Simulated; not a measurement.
# Collinear magnetic orders of Fe2As

Does Fe2As prefer parallel or opposed moments?

Program: an electronic-structure code. Level of theory: PBEsol; plane-wave spin-polarised DFT, collinear, default PAW files, self-consistent single point. Results are calculated unless marked as measured.

The database entry behind the starting cell is an old determination (1935), so it need not match the best structure at ambient conditions.

In doubt: warnings of the run leave room for a lower electronic state (steps 3, 4, 5), so energies may not be the lowest and differences between runs may mislead.

## Step 1: The structure

The structure is tetragonal, space group P4/nmm (No. 129). Conventional cell: a = 3.627 Å, b = 3.627 Å, c = 5.973 Å, α = 90.00°, β = 90.00°, γ = 90.00°. Nearest to Fe lie 4 As at 2.41 Å and 8 Fe at 2.56 to 2.68 Å. Nearest to Fe lie 5 As at 2.42 to 2.59 Å and 4 Fe at 2.68 Å. Nearest to As lie 9 Fe at 2.41 to 2.59 Å. Farther neighbours are not listed.

## Step 2: Start 1: ferro ++++

The first start has every moment pointing the same way.

input.yaml

```yaml
crystal:
  lattice:
    - [3.627, 0.0, 0.0]
    - [0.0, 3.627, 0.0]
    - [0.0, 0.0, 5.973]
  atoms:
    - { symbol: Fe, position: [0.0, 0.0, 0.0], spin: 2.8 }
    - { symbol: Fe, position: [0.5, 0.5, 0.0], spin: 2.8 }
    - { symbol: Fe, position: [0.0, 0.5, 0.33], spin: 2.8 }
    - { symbol: Fe, position: [0.5, 0.0, 0.67], spin: 2.8 }
    - { symbol: As, position: [0.0, 0.5, 0.735] }
    - { symbol: As, position: [0.5, 0.0, 0.265] }
magnetization:
  spin_polarized: true
kpoints:
  mp_grid: { grid: [10, 10, 6] }
hamiltonian:
  xc: pbesol
scf:
  occupations: { method: fermi_dirac, width: 0.15 }
checkpoint:
  write: ground.run
  compress: false
  write_wavefunctions: false
  write_every: 100000
```

Launch:

```
$ dft run input.yaml --threads 4 --pin off --max-ram 8192MiB --backend cpu --events-out ev --progress --plain --runs-dir out
```

Numbers of over 12 decimals in the logs are rounded to 6 here.

Log:

```text
band count auto-derived: 65 (N_el = 94.0; filled up to band 47; 64 by the electrons, moments and atoms)
Engine: dft, aarch64-unknown-linux-gnu
Pseudopotentials: kind: paw
Pseudopotential: Fe, paw, valence charge 16, recommended cutoff 420 eV (normal), Fe.paw
Pseudopotential: As, paw, valence charge 15, recommended cutoff 420 eV (normal), As.paw
Functional definition: PBEsol
  exchange = pbesol_x
  correlation = pbesol_c
Crystal: 6 atoms, lattice volume = 78.576 Å³
Basis set: ecut = 420 eV, 1523 PW (Γ)
Bands: 65, of which v1, the nominal top of the filled ones, is band 47 counted from 1 (46 counted from 0)
Symmetry: 16 space group operations
Space group: P4/nmm (ITA 129), of the structure as read, at distance tolerance 4.3e-5 Å
Magnetic group: BNS 129.411 (UNI 1071), of the structure as read, at distance tolerance 4.3e-5 Å
k-points: 84 of 600
Non-local potential: Fe, projectors of the file, l = 0: 3, l = 1: 2, l = 2: 3, l = 3: 1
Non-local potential: As, projectors of the file, l = 0: 2, l = 1: 2, l = 2: 3, l = 3: 1
PAW form: soft (Blöchl's): semilocal exchange-correlation on the pseudo side does not see the compensation charge
PAW frozen core: Fe, regenerated for the run's functional, and the local potential with it (the file was generated under x = pbe(κ = 0.804, μ = 0.219515), c = pbe(β = 0.066725))
PAW frozen core: As, regenerated for the run's functional, and the local potential with it (the file was generated under x = pbe(κ = 0.804, μ = 0.219515), c = pbe(β = 0.066725))
PAW one-centre angular grid: Fe, 590 points (default); XC on 64 Gauss nodes
PAW one-centre angular grid: As, 590 points (default); XC on 64 Gauss nodes
Initial density: superposition of atomic densities (chi_scale 0.1, normalization cell)
Starting moments: Σ|m| = 11.2 μB on 4 of 6 sites
Initial wavefunctions: pseudopotential atomic-orbital guess
Functional: x = pbesol(κ = 0.804, μ = 0.123457), c = pbesol(β = 0.046)
SCF iter   1: F=—  HF=-27420.010585 eV  |F-HF|=—  |Δ(HF+E_count)|=         —  Δρ=1.06e-1 (↑1.06e-1 ↓6.67e-2)  dr2=3.74e0  dr2_m=4.69e0  M=7.683 μB ∫|m|=8.151 μB  β_m=0.30  ethr=3.10e-3  ⟨swp⟩=5.2  Hψ=35490  notcnv=0  defer=66
Mixer restart at iter 1: flushing history
preconditioner: auto → Kerker (q_TF=auto, 2.811 Å⁻¹)  [metal: Δε(μ)=0.002 eV  Ē_g=8.938 eV  σ=0.150 eV  W_gap=0.00  n_scr=36 (ndim 8)  ℏωp=27.1 eV  f_vac=0.000  D(μ)=7.05/eV (n_scr^D=98)]
spin=Collinear: Kerker preconditioning applied to the charge; magnetization (m = ρ↑ − ρ↓) channel mixes plain (no charge-response kernel on spin).
SCF iter   2: F=—  HF=-27419.510595 eV  |F-HF|=—  |Δ(HF+E_count)|=   5.00e-1  Δρ=5.81e-2 (↑5.75e-2 ↓5.81e-2)  dr2=2.25e0  dr2_m=2.25e0  M=7.650 μB ∫|m|=8.178 μB  β_m=0.54  ethr=3.10e-3  ⟨swp⟩=2.0  Hψ=14461  notcnv=0  defer=514
SCF iter   3: F=—  HF=-27422.170309 eV  |F-HF|=—  |Δ(HF+E_count)|=    2.66e0  Δρ=3.64e-2 (↑3.64e-2 ↓3.05e-2)  dr2=1.27e0  dr2_m=7.25e-1  M=6.905 μB ∫|m|=7.518 μB  β_m=0.69  ethr=2.40e-3  ⟨swp⟩=3.0  Hψ=16983  notcnv=0  defer=513
SCF iter   4: F=—  HF=-27422.208155 eV  |F-HF|=—  |Δ(HF+E_count)|=   3.78e-2  Δρ=1.30e-2 (↑1.30e-2 ↓8.65e-3)  dr2=5.98e-1  dr2_m=3.64e-2  M=6.510 μB ∫|m|=7.134 μB  β_m=0.76  ethr=1.35e-3  ⟨swp⟩=2.4  Hψ=17018  notcnv=0  defer=578
SCF iter   5: F=—  HF=-27422.152055 eV  |F-HF|=—  |Δ(HF+E_count)|=   5.61e-2  Δρ=2.01e-2 (↑7.47e-3 ↓2.01e-2)  dr2=4.51e-1  dr2_m=3.90e-2  M=6.561 μB ∫|m|=7.134 μB  β_m=0.64  ethr=6.37e-4  ⟨swp⟩=2.1  Hψ=15512  notcnv=0  defer=578
SCF iter   6: F=—  HF=-27422.192547 eV  |F-HF|=—  |Δ(HF+E_count)|=   4.05e-2  Δρ=7.58e-3 (↑3.92e-3 ↓7.58e-3)  dr2=4.93e-2  dr2_m=1.32e-2  M=6.615 μB ∫|m|=7.191 μB  β_m=0.82  ethr=4.79e-4  ⟨swp⟩=2.0  Hψ=16570  notcnv=0  defer=617
SCF iter   7: F=—  HF=-27422.186196 eV  |F-HF|=—  |Δ(HF+E_count)|=         —  Δρ=4.67e-3 (↑2.03e-3 ↓4.67e-3)  dr2=3.73e-2  dr2_m=1.79e-3  M=6.706 μB ∫|m|=7.302 μB  β_m=0.82  ethr=5.25e-5  ⟨swp⟩=2.2  Hψ=20452  notcnv=0  defer=617
Mixer restart at iter 7: flushing history
SCF iter   8: F=—  HF=-27422.200150 eV  |F-HF|=—  |Δ(HF+E_count)|=   1.40e-2  Δρ=2.96e-3 (↑2.96e-3 ↓1.33e-3)  dr2=6.64e-3  dr2_m=2.38e-3  M=6.659 μB ∫|m|=7.251 μB  β_m=0.79  ethr=3.97e-5  ⟨swp⟩=2.0  Hψ=21103  notcnv=0  defer=603
[...]
SCF iter  10: F=—  HF=-27422.193401 eV  |F-HF|=—  |Δ(HF+E_count)|=   3.20e-3  Δρ=1.45e-3 (↑1.08e-3 ↓1.45e-3)  dr2=3.02e-3  dr2_m=5.11e-5  M=6.649 μB ∫|m|=7.238 μB  β_m=0.72  ethr=7.06e-6  ⟨swp⟩=2.0  Hψ=18212  notcnv=0  defer=603
SCF iter  11: F=—  HF=-27422.194409 eV  |F-HF|=—  |Δ(HF+E_count)|=   1.01e-3  Δρ=7.08e-4 (↑5.59e-4 ↓7.08e-4)  dr2=5.77e-4  dr2_m=9.16e-5  M=6.656 μB ∫|m|=7.245 μB  β_m=0.81  ethr=3.21e-6  ⟨swp⟩=2.8  Hψ=18929  notcnv=0  defer=603
SCF iter  12: F=—  HF=-27422.194649 eV  |F-HF|=—  |Δ(HF+E_count)|=   2.40e-4  Δρ=5.53e-4 (↑2.30e-4 ↓5.53e-4)  dr2=2.70e-4  dr2_m=6.75e-5  M=6.665 μB ∫|m|=7.255 μB  β_m=0.91  ethr=6.14e-7  ⟨swp⟩=2.0  Hψ=17894  notcnv=0  defer=603
SCF iter  13: F=—  HF=-27422.194664 eV  |F-HF|=—  |Δ(HF+E_count)|=   1.47e-5  Δρ=3.07e-4 (↑3.07e-4 ↓1.25e-4)  dr2=1.19e-4  dr2_m=7.09e-6  M=6.665 μB ∫|m|=7.256 μB  β_m=0.81  ethr=2.87e-7  ⟨swp⟩=2.0  Hψ=18167  notcnv=0  defer=603
SCF iter  14: F=—  HF=-27422.194625 eV  |F-HF|=—  |Δ(HF+E_count)|=   3.87e-5  Δρ=1.45e-4 (↑1.01e-4 ↓1.45e-4)  dr2=4.53e-5  dr2_m=6.34e-7  M=6.666 μB ∫|m|=7.257 μB  β_m=0.82  ethr=1.26e-7  ⟨swp⟩=2.3  Hψ=16760  notcnv=0  defer=603
SCF iter  15: F=—  HF=-27422.194624 eV  |F-HF|=—  |Δ(HF+E_count)|=   1.20e-6  Δρ=7.51e-5 (↑3.19e-5 ↓7.51e-5)  dr2=1.02e-5  dr2_m=4.28e-7  M=6.667 μB ∫|m|=7.258 μB  β_m=0.91  ethr=4.82e-8  ⟨swp⟩=1.1  Hψ=10964  notcnv=0  defer=603
SCF iter  16: F=—  HF=-27422.194624 eV  |F-HF|=—  |Δ(HF+E_count)|=   2.26e-8  Δρ=1.97e-5 (↑1.97e-5 ↓1.30e-5)  dr2=7.46e-7  dr2_m=1.04e-8  M=6.667 μB ∫|m|=7.258 μB  β_m=0.95  ethr=1.09e-8  ⟨swp⟩=1.8  Hψ=12044  notcnv=0  defer=603
SCF iter  17: F=—  HF=-27422.194624 eV  |F-HF|=—  |Δ(HF+E_count)|=   7.81e-8  Δρ=1.42e-5 (↑2.14e-6 ↓1.42e-5)  dr2=2.22e-7  dr2_m=2.91e-8  M=6.667 μB ∫|m|=7.257 μB  β_m=0.98  ethr=7.94e-10  ⟨swp⟩=2.0  Hψ=13284  notcnv=0  defer=603
SCF iter  18: F=—  HF=-27422.194624 eV  |F-HF|=—  |Δ(HF+E_count)|=   4.73e-9  Δρ=4.14e-6 (↑6.98e-7 ↓4.14e-6)  dr2=1.57e-8  dr2_m=3.03e-9  M=6.667 μB ∫|m|=7.258 μB  β_m=0.99  ethr=2.36e-10  ⟨swp⟩=1.5  Hψ=11906  notcnv=0  defer=603
SCF iter  19: F=-27422.194624 eV  HF=-27422.194624 eV  |F-HF|=6.23e-8  |Δ(HF+E_count)|=   2.54e-9  Δρ=5.54e-6 (↑1.97e-6 ↓5.54e-6)  dr2=6.51e-8  dr2_m=2.63e-9  M=6.667 μB ∫|m|=7.258 μB  ethr=1.67e-11  ⟨swp⟩=1.4  Hψ=28165  notcnv=0
SCF 1 converged in 19 iterations: F = -27422.194624 eV  dr2 = 6.51e-8
  greatest PAW one-centre occupation: 1.003 electrons in one spin orbital (limit 2), on the Fe atom at site 3 (counted from 0), in its partial waves of l = 1
SCF converged after 19 iterations
Magnetization: 6.6666 μB (50.3333 up, 43.6667 down)
Absolute magnetization: 7.2579 μB (∫|ρ↑−ρ↓|, with the PAW one-centre terms)
Spin contamination: 0.1618 ħ² per cell (⟨S²⟩ above its minimum at these occupations)
Per-site moments (μB) at R_I (Å): [(1.108923, 0.992933), (1.108923, 0.992933), (2.282145, 0.9978643125), (2.282145, 0.997864), (-0.051320, 0.992933), (-0.051320, 0.992933)]
Free energy (F): -27422.194624 eV
Harris-Foulkes:  -27422.194624 eV  (|F-HF|=6.23e-8)
Internal energy: -27421.703330 eV  (E = F + TS)
E sigma→0 (E₀):  -27421.948977 eV
Entropy (-TS):   -0.491294 eV (-81.882 meV/atom)
Fermi energy:    17.135767 eV
--- Per-component energies (eV) ---
  E_band       = -1226.319632
  E_kinetic    = 1617.712989
  E_local      = -11890.153887  (includes V_loc(G=0)·N_el)
  E_nonlocal   = -446.528931
  E_hartree    = 5499.779041
  E_xc         = -626.384468
  E_vxc        = -765.216760  (∫ρ·V_xc dr)
  E_paw        = -8934.215970  (= ΣΔE_a)
  E_vpaw       = -741.685675  (= ΣTr[D̂ρ^β])
  E_aug_tail   = 0.003480  (compensation charges beyond the density's cutoff)
  E_ewald      = -12644.565247
  E_core_change = 2.649664  (= ΣΔE_core)
  E_smearing   = -0.491294  (= −TS)
  E_closure    = 0.000000  (closes the sum)
  Σ components = -27422.194624   (vs F -27422.194624, Δ=0.00e0)
```

Run time: 30 s. Hardware: 4 threads of Arm Neoverse V1, shared host; peak memory 0.91 GiB; 1.9 min of CPU time.

Reading the cycles: dr2 is the Hartree energy of the density residual (eV), the measure of convergence; HF is the Harris–Foulkes estimate of the energy, which meets the free energy F at convergence.

Site moment by atom:

| atom | site moment (μB) |
| --- | --- |
| Fe1 | 1.11 |
| Fe2 | 1.11 |
| Fe3 | 2.28 |
| Fe4 | 2.28 |
| As5 | -0.05 |
| As6 | -0.05 |

The run ends ferromagnetic, with moments up to 2.28 μB.

## Step 3: Run 2 (antiferro +−+−)

Now an order with opposed moments, at the same cutoff and smearing.

input.yaml, the sections that differ from step 2:

```yaml
crystal:
  lattice:
    - [3.627, 0.0, 0.0]
    - [0.0, 3.627, 0.0]
    - [0.0, 0.0, 5.973]
  atoms:
    - { symbol: Fe, position: [0.0, 0.0, 0.0], spin: 2.8 }
    - { symbol: Fe, position: [0.5, 0.5, 0.0], spin: -2.8 }
    - { symbol: Fe, position: [0.0, 0.5, 0.33], spin: 2.8 }
    - { symbol: Fe, position: [0.5, 0.0, 0.67], spin: -2.8 }
    - { symbol: As, position: [0.0, 0.5, 0.735] }
    - { symbol: As, position: [0.5, 0.0, 0.265] }
# magnetization, kpoints, hamiltonian, scf, checkpoint: as in step 2
```

Log:

```text
[...]
Crystal: 6 atoms, lattice volume = 78.576 Å³
Basis set: ecut = 420 eV, 1523 PW (Γ)
Bands: 65, of which v1, the nominal top of the filled ones, is band 47 counted from 1 (46 counted from 0)
Symmetry: 4 space group operations
[...]
k-points: 144 of 600 (time reversal used)
[...]
Starting moments: Σ|m| = 11.2 μB on 4 of 6 sites
Starting magnetic order: antiferromagnet; an inversion exchanges its spin sublattices: spin-degenerate at every k-point
[...]
SCF iter   1: F=—  HF=-27419.884098 eV  |F-HF|=—  |Δ(HF+E_count)|=         —  Δρ=9.26e-2 (↑9.26e-2 ↓9.26e-2)  dr2=4.08e0  dr2_m=5.20e0  M=-0.000 μB ∫|m|=7.981 μB  β_m=0.30  ethr=3.10e-3  ⟨swp⟩=5.0  Hψ=61493  notcnv=0  defer=193
[...]
SCF iter  30: F=-27421.974392 eV  HF=-27421.974392 eV  |F-HF|=4.17e-8  |Δ(HF+E_count)|=   1.52e-9  Δρ=4.05e-6 (↑3.08e-6 ↓4.05e-6)  dr2=4.24e-8  dr2_m=2.01e-9  M=3.000 μB ∫|m|=7.587 μB  ethr=3.08e-11  ⟨swp⟩=1.6  Hψ=39693  notcnv=0
SCF 1 converged in 30 iterations: F = -27421.974392 eV  dr2 = 4.24e-8
[...]
SCF iter   1: F=—  HF=-27420.009800 eV  |F-HF|=—  |Δ(HF+E_count)|=         —  Δρ=1.06e-1 (↑1.06e-1 ↓6.67e-2)  dr2=3.74e0  dr2_m=4.68e0  M=7.684 μB ∫|m|=8.153 μB  β_m=0.30  ethr=3.10e-3  ⟨swp⟩=5.2  Hψ=60928  notcnv=0  defer=93
[...]
SCF iter  19: F=-27422.194624 eV  HF=-27422.194624 eV  |F-HF|=1.86e-9  |Δ(HF+E_count)|=  6.51e-10  Δρ=1.06e-6 (↑7.66e-7 ↓1.06e-6)  dr2=2.32e-9  dr2_m=4.63e-11  M=6.667 μB ∫|m|=7.258 μB  ethr=3.26e-11  ⟨swp⟩=1.1  Hψ=44434  notcnv=0
SCF 2 converged in 19 iterations: F = -27422.194624 eV  dr2 = 2.32e-9
WARN: the run's close named another order or size of the moments than the input gives or it holds, and an SCF from ferromagnetic starting moments (2.80, 2.80, 2.80, 2.80, 0.00, 0.00 Bohr magnetons, atom by atom) closed 220.23 meV lower in free energy than the state that the run had reached: every number and product of the report is of that SCF, unless a later one, a look outside its group or a two-sided probe led on  [...]
SCF converged after 19 iterations
Magnetization: 6.6666 μB (50.3333 up, 43.6667 down)
Absolute magnetization: 7.2579 μB (∫|ρ↑−ρ↓|, with the PAW one-centre terms)
[...]
Per-site moments (μB) at R_I (Å): [(1.108934, 0.992933), (1.108933, 0.992933), (2.282127, 0.9978643125), (2.282128, 0.997864), (-0.051319, 0.992933), (-0.051319, 0.992933)]
Free energy (F): -27422.194624 eV
[...]
Internal energy: -27421.703328 eV  (E = F + TS)
E sigma→0 (E₀):  -27421.948976 eV
Entropy (-TS):   -0.491296 eV (-81.883 meV/atom)
Fermi energy:    17.135770 eV
[...]
```

It took 3.6 min on 4 threads; peak memory 1.3 GiB; 14 min of CPU time.

Site moment by atom:

| atom | site moment (μB) |
| --- | --- |
| Fe1 | 1.11 |
| Fe2 | 1.11 |
| Fe3 | 2.28 |
| Fe4 | 2.28 |
| As5 | -0.05 |
| As6 | -0.05 |

The run ends ferromagnetic, with moments up to 2.28 μB; some typed moments turned over.

## Step 4: Start 3: antiferro q=(0,0,1/2) +−+−+−+−

Wavevectors q are in fractions of the reciprocal vectors of the first cell as typed.

This order needs a doubled cell of 12 atoms.

input.yaml, the sections that differ from step 3:

```yaml
crystal:
  lattice:
    - [3.627, 0.0, 0.0]
    - [0.0, 3.627, 0.0]
    - [0.0, 0.0, 11.946]
  atoms:
    - { symbol: Fe, position: [0.0, 0.0, 0.0], spin: 2.8 }
    - { symbol: Fe, position: [0.0, 0.0, 0.5], spin: -2.8 }
    - { symbol: Fe, position: [0.5, 0.5, 0.0], spin: 2.8 }
    - { symbol: Fe, position: [0.5, 0.5, 0.5], spin: -2.8 }
    - { symbol: Fe, position: [0.0, 0.5, 0.165], spin: 2.8 }
    - { symbol: Fe, position: [0.0, 0.5, 0.665], spin: -2.8 }
    - { symbol: Fe, position: [0.5, 0.0, 0.335], spin: 2.8 }
    - { symbol: Fe, position: [0.5, 0.0, 0.835], spin: -2.8 }
    - { symbol: As, position: [0.0, 0.5, 0.3675] }
    - { symbol: As, position: [0.0, 0.5, 0.8675] }
    - { symbol: As, position: [0.5, 0.0, 0.1325] }
    - { symbol: As, position: [0.5, 0.0, 0.6325] }
kpoints:
  mp_grid: { grid: [10, 10, 3] }
# magnetization, hamiltonian, scf, checkpoint: as in step 3
```

Log:

```text
[...]
Crystal: 12 atoms, lattice volume = 157.151 Å³
Basis set: ecut = 420 eV, 3063 PW (Γ)
Bands: 129, of which v1, the nominal top of the filled ones, is band 94 counted from 1 (93 counted from 0)
Symmetry: 8 space group operations
[...]
k-points: 42 of 300 (time reversal used)
[...]
Starting moments: Σ|m| = 22.4 μB on 8 of 12 sites
[...]
Free energy (F): -54843.945669 eV
[...]
Internal energy: -54842.737700 eV  (E = F + TS)
E sigma→0 (E₀):  -54843.341684 eV
Entropy (-TS):   -1.207969 eV (-100.664 meV/atom)
Fermi energy:    17.149222 eV
[...]
[key lines of the parts left out:]
SCF converged after 19 iterations
Magnetization: 0.0000 μB (94.0000 up, 94.0000 down)
```

The job ended after 84 s (4 threads; peak memory 1.5 GiB).

Site moment by atom:

| atom | site moment (μB) |
| --- | --- |
| Fe1 | 1.29 |
| Fe2 | -1.29 |
| Fe3 | 1.29 |
| Fe4 | -1.29 |
| Fe5 | 2.43 |
| Fe6 | -2.43 |
| Fe7 | 2.09 |
| Fe8 | -2.09 |
| As9 | 0.01 |
| As10 | -0.01 |
| As11 | -0.04 |
| As12 | 0.04 |

The run ends antiferromagnetic, with moments up to 2.43 μB, 37.0 meV an atom above the first run in free energy.

## Step 5: Order 4, typed as antiferro q=(0,0,1/2) +−−++−+−

A self-consistent run from these starting moments shows which magnetic state they lead to.

This order needs a doubled cell of 12 atoms.

Edit input.yaml of step 4 so:

```diff
@@ -8,4 +8,4 @@
     - { symbol: Fe, position: [0.0, 0.0, 0.5], spin: -2.8 }
-    - { symbol: Fe, position: [0.5, 0.5, 0.0], spin: 2.8 }
-    - { symbol: Fe, position: [0.5, 0.5, 0.5], spin: -2.8 }
+    - { symbol: Fe, position: [0.5, 0.5, 0.0], spin: -2.8 }
+    - { symbol: Fe, position: [0.5, 0.5, 0.5], spin: 2.8 }
     - { symbol: Fe, position: [0.0, 0.5, 0.165], spin: 2.8 }
```

Log:

```text
[...]
Crystal: 12 atoms, lattice volume = 157.151 Å³
Basis set: ecut = 420 eV, 3063 PW (Γ)
Bands: 129, of which v1, the nominal top of the filled ones, is band 94 counted from 1 (93 counted from 0)
[... 1 set-up line as in the run before ...]
[...]
k-points: 72 of 300
[...]
Starting moments: Σ|m| = 22.4 μB on 8 of 12 sites
[...]
Free energy (F): -54844.479391 eV
[...]
Internal energy: -54843.518825 eV  (E = F + TS)
E sigma→0 (E₀):  -54843.999108 eV
Entropy (-TS):   -0.960566 eV (-80.047 meV/atom)
Fermi energy:    17.185971 eV
[...]
[key lines of the parts left out:]
SCF converged after 20 iterations
Magnetization: 0.0000 μB (94.0000 up, 94.0000 down)
```

It took 4.9 min on 4 threads; peak memory 3.1 GiB; 19 min of CPU time.

The run ends antiferromagnetic, with moments up to 2.23 μB; some typed moments turned over, 7.51 meV an atom below the first run in free energy.

## Step 6: The states side by side

Lowest of the starts tried; no proof of the ground state; «order kept» is no where a typed moment turned over or fell under 0.15 μB. Ranking, by row:

| typed order | final state | order kept | energy over the lowest (meV an atom) | energy (meV a magnetic atom) | largest moment (μB) | net moment (μB a cell) | atoms |
| --- | --- | --- | --- | --- | --- | --- | --- |
| antiferro q=(0,0,1/2) +--++-+- | antiferromagnetic | no | 0 | 0 | 2.232 | 0 | 12 |
| antiferro +-+- | ferromagnetic | no | 7.512 | 11.27 | 2.282 | 6.667 | 6 |
| ferro ++++ | ferromagnetic | yes | 7.512 | 11.27 | 2.282 | 6.667 | 6 |
| antiferro q=(0,0,1/2) +-+-+-+- | antiferromagnetic | yes | 44.48 | 66.72 | 2.429 | 0 | 12 |

## Step 7: What came out

```json
{
  "lowest state found": "antiferromagnetic (typed antiferro q=(0,0,1/2) +−−++−+−)",
  "largest site moment in that state": "2.23 μB",
  "net moment a cell in that state": "0 μB",
  "next state": "ferromagnetic, 11.3 meV a magnetic atom higher"
}
```

In words: Of the runs that finished, the antiferromagnetic state from the start «antiferro q=(0,0,1/2) +−−++−+−» lies lowest, with moments up to 2.23 μB, 11 meV a magnetic atom below the next, a ferromagnetic state. 2 of 4 starts lost or turned typed moments, so their energies belong to the state reached, not the one typed.

**Limits.** Only free energies at a smearing of 0.15 eV are compared; with states at the Fermi level the differences shift at zero width. Only 3 distinct end states were reached, which is no proof of the ground state: further patterns and wavevectors are not in the ranking. The cell is a database entry; whether it is the phase that this substance takes at low temperature was not checked, so the results belong to this structure alone.

[Logs and program files are shortened in this print: banners, set-up blocks, solver, clock and traceback lines can be left out without a mark of their own.]

[Logs are printed without paths, hosts, clocks, repeated set-up lines and the standing remarks that a program may print on its own settings, such as how far it seeks lower states.]

[Hosts, paths, dates, database ids (printed as entryN), source tags and the programs' standing remarks are cut or masked in the printed files.]

[Where a cell is said to come from a database of computed structures, the database is the Materials Project.]
